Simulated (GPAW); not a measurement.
# Nb on a Mo site in Si2Mo: the Nb L₃ absorption edge, part 3 of 3

What would an atomic-resolution core-loss or X-ray measurement see at and around this defect? System: Nb on a Mo site in Si2Mo.

GPAW 26.7.0; X-ray absorption from dipole matrix elements to empty bands, plane-wave PAW PBE.

So far. Step 5 (Spectrum with XCH, Nb atom 1): Main maxima below 26 eV (height): 2.2 eV (2.72) and 19.6 eV (0.53). At an L edge the dipole rule selects empty d (and weakly s) states on the absorber, and the strong line at the onset measures the empty part of its d band.

The database entry behind the starting cell is an old determination (1927), so it need not match the best structure at ambient conditions.

### Step 7. Spectrum with XCH, Si atom 9

The holes are 6.4 Å apart. The excited electron is kept in the cell, where it fills the lowest empty states and screens the hole. After the field has converged, empty bands are computed with the density fixed and the dipole matrix elements are summed.

The absorber has 1 Mo at 2.60 Å, 2 Si at 2.60 Å, 1 Mo at 2.61 Å, 1 Si at 2.61 Å, 1 Mo at 2.62 Å, 1 Si at 2.62 Å, 1 Nb at 2.62 Å, 1 Mo at 2.63 Å, 1 Si at 2.64 Å and 4 Si at 3.17 to 3.22 Å (14-fold; 2.6 Å from the defect atom).

Input file xas.py:

```python
import numpy as np
from ase import Atoms
from ase.parallel import parprint, paropen
from gpaw import GPAW, PW, FermiDirac, Mixer, MixerDif, setup_paths
from gpaw.test import gen
setup_paths.insert(0, '.')
gen('Si', name='fch1s', xcname='PBE', corehole=(1, 0, 1), write_xml=True)
from gpaw.mpi import world
world.barrier()

atoms = Atoms('NbMo4Si10',
    cell=[[1.6, 4.8, -3.9305],
     [4.8, -1.6, -3.9305],
     [-1.6, -4.8, -3.9305]],
    scaled_positions=[[0.9989065, 0.0000485, 0.9986123],
     [0.19892, 0.3997723, 0.3988757],
     [0.5986419, 0.2006481, 0.1981345],
     [0.3988458, 0.7998891, 0.7987978],
     [0.7989763, 0.600092, 0.5985078],
     [0.3344371, 0.0007849, 0.3339351],
     [0.5306152, 0.4019548, 0.7325176],
     [0.933185, 0.2022623, 0.5306971],
     [0.7332494, 0.7976121, 0.135058],
     [0.1347035, 0.597972, 0.9328229],
     [0.6636164, 0.9998594, 0.6630839],
     [0.8623466, 0.4027733, 0.0640563],
     [0.2658216, 0.2005395, 0.8634886],
     [0.0644882, 0.7996805, 0.4661988],
     [0.4665723, 0.5981497, 0.2651273]],
    magmoms=[0.5, 0.0, 0.0, 0.0, 0.0, 0.0, 0.0, 0.0, 0.0, 0.0, 0.0, 0.0, 0.0, 0.0, 0.0],
    pbc=True)
atoms.calc = calc = GPAW(legacy_gpaw=True, mode=PW(400, force_complex_dtype=True), xc='PBE', setups={8: 'fch1s'},
    kpts={'size': (3, 3, 3), 'gamma': True}, occupations=FermiDirac(0.1),
    charge=-1, mixer=MixerDif(0.05, 8, 50), maxiter=150,
    convergence={'density': 0.0001, 'eigenstates': 1e-6}, txt='scf.txt')
energy = atoms.get_potential_energy() + calc.get_reference_energy()
ef = calc.get_fermi_level()
out = dict(energy=energy, fermi=ef, forces=atoms.get_forces().tolist(), magmoms=atoms.get_magnetic_moments().tolist())
parprint(f'all-electron energy {energy:.4f} eV, Fermi level {ef:.4f} eV')
ev = np.array([[calc.get_eigenvalues(k, s) for k in range(len(calc.get_ibz_k_points()))] for s in range(calc.get_number_of_spins())])
out['homo'], out['lumo'], out['counts'] = ev[ev < ef].max(), ev[ev > ef].min(), sorted(set((ev < ef).sum((0, 2)).tolist()))
out['filled'] = (ev[:, 0] < ef).sum(1).tolist()

from ase.units import Ha
from gpaw.xas import dipole_matrix_elements
nb = int(calc.get_number_of_electrons() / 2) + 121
top, nb = nb, nb + 8 + nb // 12
nscf = calc.fixed_density(kpts={'size': (4, 4, 4), 'gamma': True}, nbands=nb,
    convergence={'bands': top, 'eigenstates': 5e-3}, maxiter=60, txt='nscf.txt')
cell = atoms.cell.array
ops = [cell.T @ U.T @ np.linalg.inv(cell.T) for U in nscf.wfs.kd.symmetry.op_scc]
E = np.arange(-6, 28, 0.1)
fwhm = np.interp(E, [4, 25], [0.9, 3.5])
Y, X, zero, highest = 0, 0, 1e9, 1e9
for spin in range(nscf.get_number_of_spins()):
    wfs = nscf.wfs
    mine = wfs.bd.get_slice()  # this rank's bands
    A = dipole_matrix_elements(wfs.setups[8])
    eps = np.zeros((wfs.kd.nibzkpts, nb))
    d = np.zeros((3, A.shape[1], wfs.kd.nibzkpts, nb), complex)
    for kpt in wfs.kpt_u:
        if kpt.s == spin and 8 in kpt.P_ani:
            eps[kpt.k, mine] = kpt.eps_n * Ha
            d[:, :, kpt.k, mine] = (kpt.weight * wfs.nspins / 2) ** 0.5 * np.inner(A, kpt.P_ani[8])
    world.sum(eps)
    world.sum(d)
    T = np.einsum('amkn,bmkn->abkn', d, d.conj()).real
    T = sum(np.einsum('ai,ijkn,bj->abkn', R, T, R) for R in ops) / len(ops)
    empty = eps > ef
    zero, highest = min(zero, eps[empty].min()), min(highest, eps[:, top - 1].min())
    lines = [(eps, T, empty)] if spin == 0 else lines + [(eps, T, empty)]
for eps, T, empty in lines:
    f = np.einsum('aakn->akn', T).reshape(3, -1)
    x = eps.ravel() - zero
    w = np.interp(x, E, fwhm) / 2.35482
    g = np.exp(-0.5 * ((E[:, None] - x) / w) ** 2) / (w * (2 * np.pi) ** 0.5)
    Y = Y + (f * empty.ravel()) @ g.T
    X = X + (f * ~empty.ravel()) @ g.T
out.update(E=E.round(2).tolist(), xas=Y.tolist(), xes=X.tolist(), zero=zero, valid=highest - zero, nk=len(eps), nb=nb)
for i in range(0, len(E), 10):
    parprint(f'{E[i]:7.2f}', *(f'{v:10.3e}' for v in Y[:, i]))
import json
with paropen('out.json', 'w') as f:
    json.dump(out, f)
```

Launch:

```bash
OMP_NUM_THREADS=1 mpirun -n 4 gpaw python xas.py
```

Numbers of over 12 decimals in the logs are rounded to 6 here.

Output:

```text
Input parameters:
  charge: -1
  convergence: {density: 0.0001,
                eigenstates: 1e-06}
  kpts: {gamma: True,
         size: (3, 3, 3)}
  maxiter: 150
  mixer: {backend: pulay,
          beta: 0.05,
          method: difference,
          nmaxold: 8,
          weight: 50}
  mode: {ecut: 400.0,
         force_complex_dtype: True,
         name: pw}
  occupations: {fixmagmom: False,
[...]
3s:      -0.832019    -0.832268
3p:      -0.528006    -0.528057
*d:                   -0.145245
*f:                   -0.019937
-------------------------------
all-electron energy -621585.8732 eV, Fermi level 12.1790 eV
  -6.00  1.666e-63  5.475e-63  3.087e-61
  -5.00  9.690e-47  1.685e-46  7.329e-45
  -4.00  6.973e-33  7.525e-33  1.897e-31
  -3.00  6.115e-22  5.290e-22  5.537e-21
[...]
26.00  7.543e-06  7.505e-06  5.891e-06
  27.00  8.049e-06  8.004e-06  7.023e-06
[key lines of the parts left out:]
Converged after 20 iterations.
Dipole moment: (-0.076537, 0.180211, 0.235486) |e|*Ang
Free energy:   -141.423400
Fermi level: 12.17899
```

It took 6.6 min on 4 MPI ranks of Arm Neoverse V1, shared host; peak memory 0.8 GiB; 26 min of CPU time.

The Si K spectrum, Si atom 9, excited-electron core hole (neutral cell) (energy from the lowest empty level; intensity scaled to a mean of 1 over the first 20 eV):

| E (eV) | isotropic | ε ∥ x | ε ∥ y | ε ∥ z |
| --- | --- | --- | --- | --- |
| -2.0 | 0.00 | 0.00 | 0.00 | 0.00 |
| -1.0 | 0.00 | 0.00 | 0.00 | 0.00 |
| 0.0 | 0.24 | 0.31 | 0.28 | 0.12 |
| 1.0 | 0.88 | 1.10 | 1.10 | 0.45 |
| 2.0 | 1.41 | 1.57 | 1.57 | 1.09 |
| 3.0 | 1.46 | 1.31 | 1.33 | 1.73 |
| 4.0 | 1.70 | 1.62 | 1.56 | 1.91 |
| 5.0 | 1.51 | 1.37 | 1.37 | 1.78 |
| 6.0 | 1.48 | 1.43 | 1.44 | 1.56 |
| 7.0 | 1.36 | 1.20 | 1.22 | 1.66 |
| 8.0 | 1.12 | 1.01 | 1.02 | 1.34 |
| 9.0 | 1.07 | 1.10 | 1.10 | 1.00 |
| 10.0 | 0.96 | 1.03 | 1.05 | 0.79 |
| 11.0 | 0.86 | 0.91 | 0.91 | 0.77 |
| 12.0 | 0.78 | 0.78 | 0.77 | 0.80 |
| 13.0 | 0.74 | 0.73 | 0.72 | 0.76 |
| 14.0 | 0.67 | 0.65 | 0.64 | 0.73 |
| 15.0 | 0.59 | 0.56 | 0.56 | 0.63 |
| 16.0 | 0.59 | 0.57 | 0.57 | 0.65 |
| 17.0 | 0.68 | 0.61 | 0.61 | 0.82 |
| 18.0 | 0.75 | 0.69 | 0.70 | 0.85 |
| 19.0 | 0.77 | 0.78 | 0.78 | 0.74 |
| 20.0 | 0.76 | 0.82 | 0.82 | 0.64 |
| 21.0 | 0.74 | 0.82 | 0.82 | 0.59 |
| 22.0 | 0.70 | 0.78 | 0.78 | 0.55 |
| 23.0 | 0.65 | 0.72 | 0.72 | 0.50 |
| 24.0 | 0.61 | 0.67 | 0.67 | 0.48 |
| 25.0 | 0.61 | 0.67 | 0.67 | 0.49 |
| 26.0 | 0.67 | 0.72 | 0.72 | 0.56 |

Main maxima below 24 eV (height): 2.1 eV (1.41), 3.8 eV (1.72) and 19.1 eV (0.77). A K edge sees empty p states on the absorber.

The total-energy difference is 1836.23 eV. The tabulated edge of the element is 1839 eV. The functional leaves an error of a few eV in such absolute values.

### Step 8. Spectrum with XCH, Si atom 11

The holes are 6.4 Å apart. The excited electron is kept in the cell, where it fills the lowest empty states and screens the hole. After the field has converged, empty bands are computed with the density fixed and the dipole matrix elements are summed.

The absorber has 1 Si at 2.58 Å, 4 Mo at 2.61 Å, 1 Si at 2.64 Å, 1 Nb at 2.64 Å, 3 Si at 2.64 Å and 4 Si at 3.19 Å (14-fold; 2.6 Å from the defect atom).

xas.py: that of step 7 with these lines changed.

```diff
@@ -31,3 +31,3 @@
     pbc=True)
-atoms.calc = calc = GPAW(legacy_gpaw=True, mode=PW(400, force_complex_dtype=True), xc='PBE', setups={8: 'fch1s'},
+atoms.calc = calc = GPAW(legacy_gpaw=True, mode=PW(400, force_complex_dtype=True), xc='PBE', setups={10: 'fch1s'},
     kpts={'size': (3, 3, 3), 'gamma': True}, occupations=FermiDirac(0.1),
@@ -57,3 +57,3 @@
     mine = wfs.bd.get_slice()  # this rank's bands
-    A = dipole_matrix_elements(wfs.setups[8])
+    A = dipole_matrix_elements(wfs.setups[10])
     eps = np.zeros((wfs.kd.nibzkpts, nb))
@@ -61,5 +61,5 @@
     for kpt in wfs.kpt_u:
-        if kpt.s == spin and 8 in kpt.P_ani:
+        if kpt.s == spin and 10 in kpt.P_ani:
             eps[kpt.k, mine] = kpt.eps_n * Ha
-            d[:, :, kpt.k, mine] = (kpt.weight * wfs.nspins / 2) ** 0.5 * np.inner(A, kpt.P_ani[8])
+            d[:, :, kpt.k, mine] = (kpt.weight * wfs.nspins / 2) ** 0.5 * np.inner(A, kpt.P_ani[10])
     world.sum(eps)
```

Output:

```text
Input parameters:
  charge: -1
  convergence: {density: 0.0001,
                eigenstates: 1e-06}
  kpts: {gamma: True,
         size: (3, 3, 3)}
  maxiter: 150
  mixer: {backend: pulay,
          beta: 0.05,
          method: difference,
          nmaxold: 8,
          weight: 50}
  mode: {ecut: 400.0,
         force_complex_dtype: True,
         name: pw}
  occupations: {fixmagmom: False,
[...]
3s:      -0.832019    -0.832268
3p:      -0.528006    -0.528057
*d:                   -0.145245
*f:                   -0.019937
-------------------------------
all-electron energy -621585.8332 eV, Fermi level 12.1899 eV
  -6.00  5.103e-64  5.307e-64  5.326e-61
  -5.00  3.983e-47  4.110e-47  1.260e-44
  -4.00  3.473e-33  3.552e-33  3.227e-31
  -3.00  3.552e-22  3.599e-22  9.189e-21
[...]
26.00  7.775e-06  7.772e-06  5.716e-06
  27.00  8.286e-06  8.290e-06  6.927e-06
[key lines of the parts left out:]
Converged after 20 iterations.
Dipole moment: (-0.081528, -0.040658, -0.045994) |e|*Ang
Free energy:   -141.383329
Fermi level: 12.18985
```

The job ended after 6.6 min (4 MPI ranks; peak memory 0.79 GiB).

The Si K spectrum, Si atom 11, excited-electron core hole (neutral cell) (energy from the lowest empty level; intensity scaled to a mean of 1 over the first 20 eV):

| E (eV) | isotropic | ε ∥ x | ε ∥ z |
| --- | --- | --- | --- |
| -2.0 | 0.00 | 0.00 | 0.00 |
| -1.0 | 0.00 | 0.00 | 0.00 |
| 0.0 | 0.26 | 0.30 | 0.18 |
| 1.0 | 0.92 | 1.14 | 0.47 |
| 2.0 | 1.40 | 1.64 | 0.94 |
| 3.0 | 1.50 | 1.54 | 1.44 |
| 4.0 | 1.73 | 1.64 | 1.89 |
| 5.0 | 1.49 | 1.38 | 1.72 |
| 6.0 | 1.46 | 1.42 | 1.54 |
| 7.0 | 1.29 | 1.13 | 1.61 |
| 8.0 | 1.16 | 0.99 | 1.49 |
| 9.0 | 1.10 | 1.08 | 1.16 |
| 10.0 | 0.96 | 1.01 | 0.86 |
| 11.0 | 0.84 | 0.88 | 0.76 |
| 12.0 | 0.78 | 0.77 | 0.80 |
| 13.0 | 0.74 | 0.73 | 0.76 |
| 14.0 | 0.67 | 0.65 | 0.71 |
| 15.0 | 0.58 | 0.56 | 0.62 |
| 16.0 | 0.59 | 0.56 | 0.64 |
| 17.0 | 0.67 | 0.59 | 0.81 |
| 18.0 | 0.73 | 0.67 | 0.86 |
| 19.0 | 0.75 | 0.76 | 0.75 |
| 20.0 | 0.75 | 0.80 | 0.65 |
| 21.0 | 0.74 | 0.81 | 0.60 |
| 22.0 | 0.71 | 0.78 | 0.55 |
| 23.0 | 0.65 | 0.73 | 0.49 |
| 24.0 | 0.61 | 0.68 | 0.46 |
| 25.0 | 0.62 | 0.69 | 0.47 |
| 26.0 | 0.68 | 0.74 | 0.55 |

Main maxima below 24 eV (height): 3.7 eV (1.78) and 19.1 eV (0.75). 

The total-energy difference is 1836.28 eV.

### Step 9. The sites side by side

| atom | surroundings | onset shift (eV) | energy of the highest intensity below 24 eV |
| --- | --- | --- | --- |
| 9 | 1 Mo at 2.60 Å, 2 Si at 2.60 Å, 1 Mo at 2.61 Å, 1 Si at 2.61 Å, 1 Mo at 2.62 Å, 1 Si at 2.62 Å, 1 Nb at 2.62 Å, 1 Mo at 2.63 Å, 1 Si at 2.64 Å and 4 Si at 3.17 to 3.22 Å (14-fold; 2.6 Å from the defect atom) | +0.00 | 3.8 |
| 11 | 1 Si at 2.58 Å, 4 Mo at 2.61 Å, 1 Si at 2.64 Å, 1 Nb at 2.64 Å, 3 Si at 2.64 Å and 4 Si at 3.19 Å (14-fold; 2.6 Å from the defect atom) | +0.04 | 3.7 |

On one energy scale, from the first site's zero:

| E (eV) | atom 9 | atom 11 |
| --- | --- | --- |
| -2.0 | 0.00 | 0.00 |
| -1.0 | 0.00 | 0.00 |
| 0.0 | 0.24 | 0.23 |
| 1.0 | 0.88 | 0.90 |
| 2.0 | 1.41 | 1.40 |
| 3.0 | 1.46 | 1.49 |
| 4.0 | 1.70 | 1.74 |
| 5.0 | 1.51 | 1.49 |
| 6.0 | 1.48 | 1.46 |
| 7.0 | 1.36 | 1.30 |
| 8.0 | 1.12 | 1.16 |
| 9.0 | 1.07 | 1.11 |
| 10.0 | 0.96 | 0.97 |
| 11.0 | 0.86 | 0.85 |
| 12.0 | 0.78 | 0.78 |
| 13.0 | 0.74 | 0.74 |
| 14.0 | 0.67 | 0.67 |
| 15.0 | 0.59 | 0.58 |
| 16.0 | 0.59 | 0.58 |
| 17.0 | 0.68 | 0.66 |
| 18.0 | 0.75 | 0.73 |
| 19.0 | 0.77 | 0.75 |
| 20.0 | 0.76 | 0.75 |
| 21.0 | 0.74 | 0.74 |
| 22.0 | 0.70 | 0.71 |
| 23.0 | 0.65 | 0.65 |
| 24.0 | 0.61 | 0.61 |
| 25.0 | 0.61 | 0.62 |
| 26.0 | 0.67 | 0.68 |

### Step 10. What came out

```
absorber and edge             : Nb L₃, atom 1 of the ground-state input (counted from 1)
surroundings                  : 8 Si at 2.62 Å, 2 Si at 2.64 Å and 4 Mo at 3.20 Å (14-fold; the defect atom itself)
highest intensity below 24 eV : 2.2 eV above the zero, height 2.72
```

What this shows: The Nb L₃ edge of atom 1, with 8 Si at 2.62 Å, 2 Si at 2.64 Å and 4 Mo at 3.20 Å (14-fold; the defect atom itself), has its highest intensity of the first 24 eV at 2.2 eV above the zero, 2.7 times the mean level of the first 20 eV (Gaussian full width 1.66 eV up to 4 eV, rising linearly to 3.5 eV at 25 eV). The Si K spectra of the 2 sites differ in shape by up to 3 % r.m.s. after the best shift, and their zeros spread over 0.04 eV. At the Nb L₃ edge of atom 1 polarisation matters most near 4.4 eV, where the curves differ by 0.3 on this scale. The hole lies in one spin channel, while the script sums the empty states of both and takes the lower zero; where the two channels are split, this blurs and shifts the curve. Only the L₃ part is meant: spin–orbit coupling of the core level isn't computed and the L₂ copy isn't added. The script folds with a Gaussian, whereas the core hole's own line is a Lorentzian, so the onset is too steep and the first peak too high. The starting moments shrank to 0.00 μB or less, so this is hardly a magnetic state. In so small a cell the defects form an ordered array, and no site is far from one. The holes are only 6.4 Å apart, so the shape is probably not converged with cell size; no larger cell was run here. The mesh is coarse (0.31 Å⁻¹ between points), so small maxima may be mesh ripples. Lifetime broadening is put in by hand, and intensities beyond about 20 eV depend on it and on the partial waves; weight that the partial waves miss at high energy is lost.

[Banner, clock and machine lines of the logs are left out without a mark of their own.]

[Logs are printed without paths, hosts, clocks, repeated set-up lines and the standing remarks that a program may print on its own settings, such as how far it seeks lower states.]

[Hosts, paths, dates, database ids (printed as entryN), source tags and the programs' standing remarks are cut or masked in the printed files.]

[Lists of maxima count a maximum above −3 eV only where it reaches 4 % of the highest in the window and stands out from its surroundings by 2 % of it (1.5 % where it reaches 55 %); shoulders and weaker maxima are passed over, and of the rest the first, up to two pre-edge ones and the few strongest are named.]
